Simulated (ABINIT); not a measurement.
# SnS2 (P6_3mc): G0W0 on several meshes in ABINIT, part 2 of 2

How does the mesh move the gap of SnS2 (P6_3mc)?

ABINIT 10.8.3; PBEsol and many-body steps on it, plane waves. Known limits of the many-body steps: not at the basis limit; no spin-orbit coupling; coarse k mesh.

So far. Step 4 (3×3×1): The gap on the mesh goes from 1.90 eV to 2.98 eV, a correction of +1.08 eV. Step 5 (Empty states on the mesh, 6×6×2 mesh, 164 bands): On this mesh the gap is 1.332 eV.

### 7. 6×6×2

This step: G0W0 on PBEsol, plane waves, norm-conserving pseudopotentials.

The input, run.abi:

```
acell 3*1.0 Angstrom
rprim 
  3.675846880480 -0.000000000020 0.000000000000
  -1.837923440222 3.183376778928 0.000000000000
  0.000000000000 0.000000000000 12.338948620000
ntypat 2
znucl 50 16
natom 6
typat 1 1 2 2 2 2
xred 
  0.333333333333 0.666666666667 0.625000000000
  0.666666666667 0.333333333333 0.125000000000
  0.666666666667 0.333333333333 0.743404120000
  0.333333333333 0.666666666667 0.243404120000
  0.000000000000 0.000000000000 0.006587810000
  0.000000000000 0.000000000000 0.506587810000
pp_dirpath "pseudos"
pseudos "Sn.upf, S.upf"
ecut 38
ngkpt 6 6 2
nshiftk 1
shiftk 0 0 0
kptopt 1
chksymbreak 0
istwfk *1
occopt 1
irdwfk 1
optdriver 4
nband 150
gwcalctyp 0
ecutsigx 38
symsigma 1
nkptgw 5
kptgw 
  0.1666666667 0.1666666667 0.0000000000
  0.5000000000 0.0000000000 0.0000000000
  0.0000000000 0.0000000000 0.0000000000
  0.0000000000 0.0000000000 0.5000000000
  0.5000000000 0.0000000000 0.5000000000
bdgw 
  33 36
  33 36
  32 36
  31 36
  33 36
ecuteps 2.52
irdscr 1
ppmodel 1
indata_prefix "in"
outdata_prefix "out"
tmpdata_prefix "tmp"
```

Launch:

```bash
OMP_NUM_THREADS=1 mpirun -n 4 abinit run.abi > log
```

Numbers of over 12 decimals in the logs are rounded to 6 here.

What it wrote:

```text
.Version 10.8.3 of ABINIT. v10.8.2 released Aug 2026.

 Symmetries : space group P6_3 m c (#186); Bravais hP (primitive hexag.)
[... echo of the input left out ...]
== DATASET  1 ==================================================================
-   mpi_nproc: 4, omp_nthreads: 1 (-1 if OMP is not activated)

--- !DatasetInfo
iteration_state: {dtset: 1, }
dimensions: {natom: 6, nkpt: 14, mband: 150, nsppol: 1, nspinor: 1, nspden: 1, mpw: 11033, }
cutoff_energies: {ecut:  38.0, pawecutdg:  -1.0, }
electrons: {nelect:   6.80000000E+01, charge:   0.00000000E+00, occopt:   1.00000000E+00, tsmear:   1.00000000E-02, }

 SIGMA: Calculation of the GW corrections

 Based on a program developped by R.W. Godby, V. Olevano, G. Onida, and L. Reining.
 Incorporated in ABINIT by V. Olevano, G.-M. Rignanese, and M. Torrent.
.Using double precision arithmetic ; gwpc =  8

[... cell and pseudopotentials left out ...]
--------------------------------------------------------------------------------

 ==== K-mesh for the wavefunctions ====
 Number of points in the irreducible wedge :    14
[... list of points left out ...]
 Together with 12 symmetry operations and time-reversal symmetry
 yields    72 points in the full Brillouin Zone.

 ==== Q-mesh for screening function ====
 Number of points in the irreducible wedge :    14
[... list of points left out ...]
 Together with 12 symmetry operations and time-reversal symmetry
 yields    72 points in the full Brillouin Zone.

 vcoul_init : cutoff-mode = AUXILIARY_FUNCTION
 q-points for optical limit:   1
     1)      0.000010    0.000020    0.000030
 setmesh: FFT mesh size selected  =    45x   45x  144
          total number of points  =       291600

 Number of electrons calculated from density =   68.0000; Expected =   68.0000
[...]
data: !SigmaeeData |
     Band     E0 <VxcDFT>   SigX SigC(E0)      Z dSigC/dE  Sig(E)    E-E0       E
       33   3.238 -12.711 -15.643   2.408   0.771  -0.296 -13.115  -0.404   2.834
       34   3.877 -13.235 -16.098   2.371   0.771  -0.297 -13.614  -0.379   3.498
       35   6.597 -13.501  -9.599  -2.816   0.790  -0.266 -12.643   0.858   7.455
[...]
--- !SelfEnergy_ee
iteration_state: {dtset: 1, }
kpoint     : [   0.500,    0.000,    0.000, ]
spin       : 1
KS_gap     :    1.544
QP_gap     :    2.577
Delta_QP_KS:    1.033
data: !SigmaeeData |
     Band     E0 <VxcDFT>   SigX SigC(E0)      Z dSigC/dE  Sig(E)    E-E0       E
[...]
--- !SelfEnergy_ee
iteration_state: {dtset: 1, }
kpoint     : [   0.000,    0.000,    0.000, ]
spin       : 1
KS_gap     :    1.958
QP_gap     :    3.090
Delta_QP_KS:    1.132
data: !SigmaeeData |
     Band     E0 <VxcDFT>   SigX SigC(E0)      Z dSigC/dE  Sig(E)    E-E0       E
[...]
--- !SelfEnergy_ee
iteration_state: {dtset: 1, }
kpoint     : [   0.000,    0.000,    0.500, ]
spin       : 1
KS_gap     :    2.670
QP_gap     :    3.730
Delta_QP_KS:    1.060
data: !SigmaeeData |
     Band     E0 <VxcDFT>   SigX SigC(E0)      Z dSigC/dE  Sig(E)    E-E0       E
[...]
--- !SelfEnergy_ee
iteration_state: {dtset: 1, }
kpoint     : [   0.500,    0.000,    0.500, ]
spin       : 1
KS_gap     :    1.858
QP_gap     :    2.922
Delta_QP_KS:    1.063
data: !SigmaeeData |
     Band     E0 <VxcDFT>   SigX SigC(E0)      Z dSigC/dE  Sig(E)    E-E0       E
[...]
35   5.423 -12.639  -9.119  -2.590   0.798  -0.253 -11.897   0.742   6.165
       36   5.423 -12.639  -9.119  -2.590   0.798  -0.253 -11.897   0.742   6.165

== END DATASET(S) ==============================================================
================================================================================

 -outvars: echo values of variables after computation  --------
           etotal      0.0000000000E+00
            nband         150
             nkpt          14
          spgroup         186
 [... the other variables as echoed above ...]

 Calculation completed.
```

The job ended after 82 s (4 MPI ranks of Arm Neoverse V1, shared host; peak memory 4 GiB).

Numbers from this step:

* G0W0 gap on the mesh: 2.434 eV
* starting gap on the mesh: 1.332 eV
* k of the valence top: 0.1667, 0.1667, 0
* k of the conduction bottom: 0.5, 0, 0
* Z at the valence top: 0.771
* Z at the conduction bottom: 0.801
* least direct G0W0 gap on the computed points: 2.577 eV

Against G0W0 in ABINIT (3×3×1 mesh, 150 bands, screening to 68.6 eV, Godby-Needs plasmon pole), the gap moves by −0.543 eV.

### 8. Side by side

Times are wall times on 4 MPI ranks of Arm Neoverse V1, shared host, good to a factor of about two. A run's time includes the screening step that it read.

```
  run   mesh  bands  screening cutoff (eV)  DFT gap (eV)  gap on the mesh (eV)  direct (eV)  ε∞ used    time
3×3×1  3×3×1    150                   68.6         1.901                 2.977        3.008    12.42    59 s
6×6×2  6×6×2    150                   68.6         1.332                 2.434        2.577     7.96  13 min
```

### 9. Outcome

```yaml
3x3x1: 2.977 eV
6x6x2: 2.434 eV
known_limits: not at the basis limit; no spin-orbit coupling; coarse k mesh
```

**Reading.** 6×6×2: −0.543 eV against 3×3×1, −0.569 eV of it in the start. Bands and cutoff are finite, so the gap is not at the basis limit. The miss can reach some tenths of an eV and take either sign; the mesh is an error of its own. A denser mesh or path gives a starting gap of 1.33 eV: the GW mesh misses a band edge, so its gaps are not the fundamental one. The 3×3×1 mesh is coarse for this cell, which bears on the long-range parts of exchange and screening. The many-body steps are scalar-relativistic: spin-orbit coupling is not in them.

[Paths, hosts, dates, memory and timing lines, banners, echoed tables and standing remarks are left out of the program output.]

[Logs are printed without paths, hosts, clocks, repeated set-up lines and the standing remarks that a program may print on its own settings, such as how far it seeks lower states.]

[Runs of the session that timed out or met a known fault of the program may be left out.]

[Hosts, paths, dates, database ids (printed as entryN), source tags and the programs' standing remarks are cut or masked in the printed files.]

[G0W0 gaps are taken among the corrected bands and points alone; a level outside them can change the order at an edge.]

[Where the unnamed code stands beside ABINIT at settings called matched, ABINIT's density can come from a denser mesh and the files from another edition; pairs whose starting gaps differed by over 0.03 eV were left out, so agreement reads better than it is.]
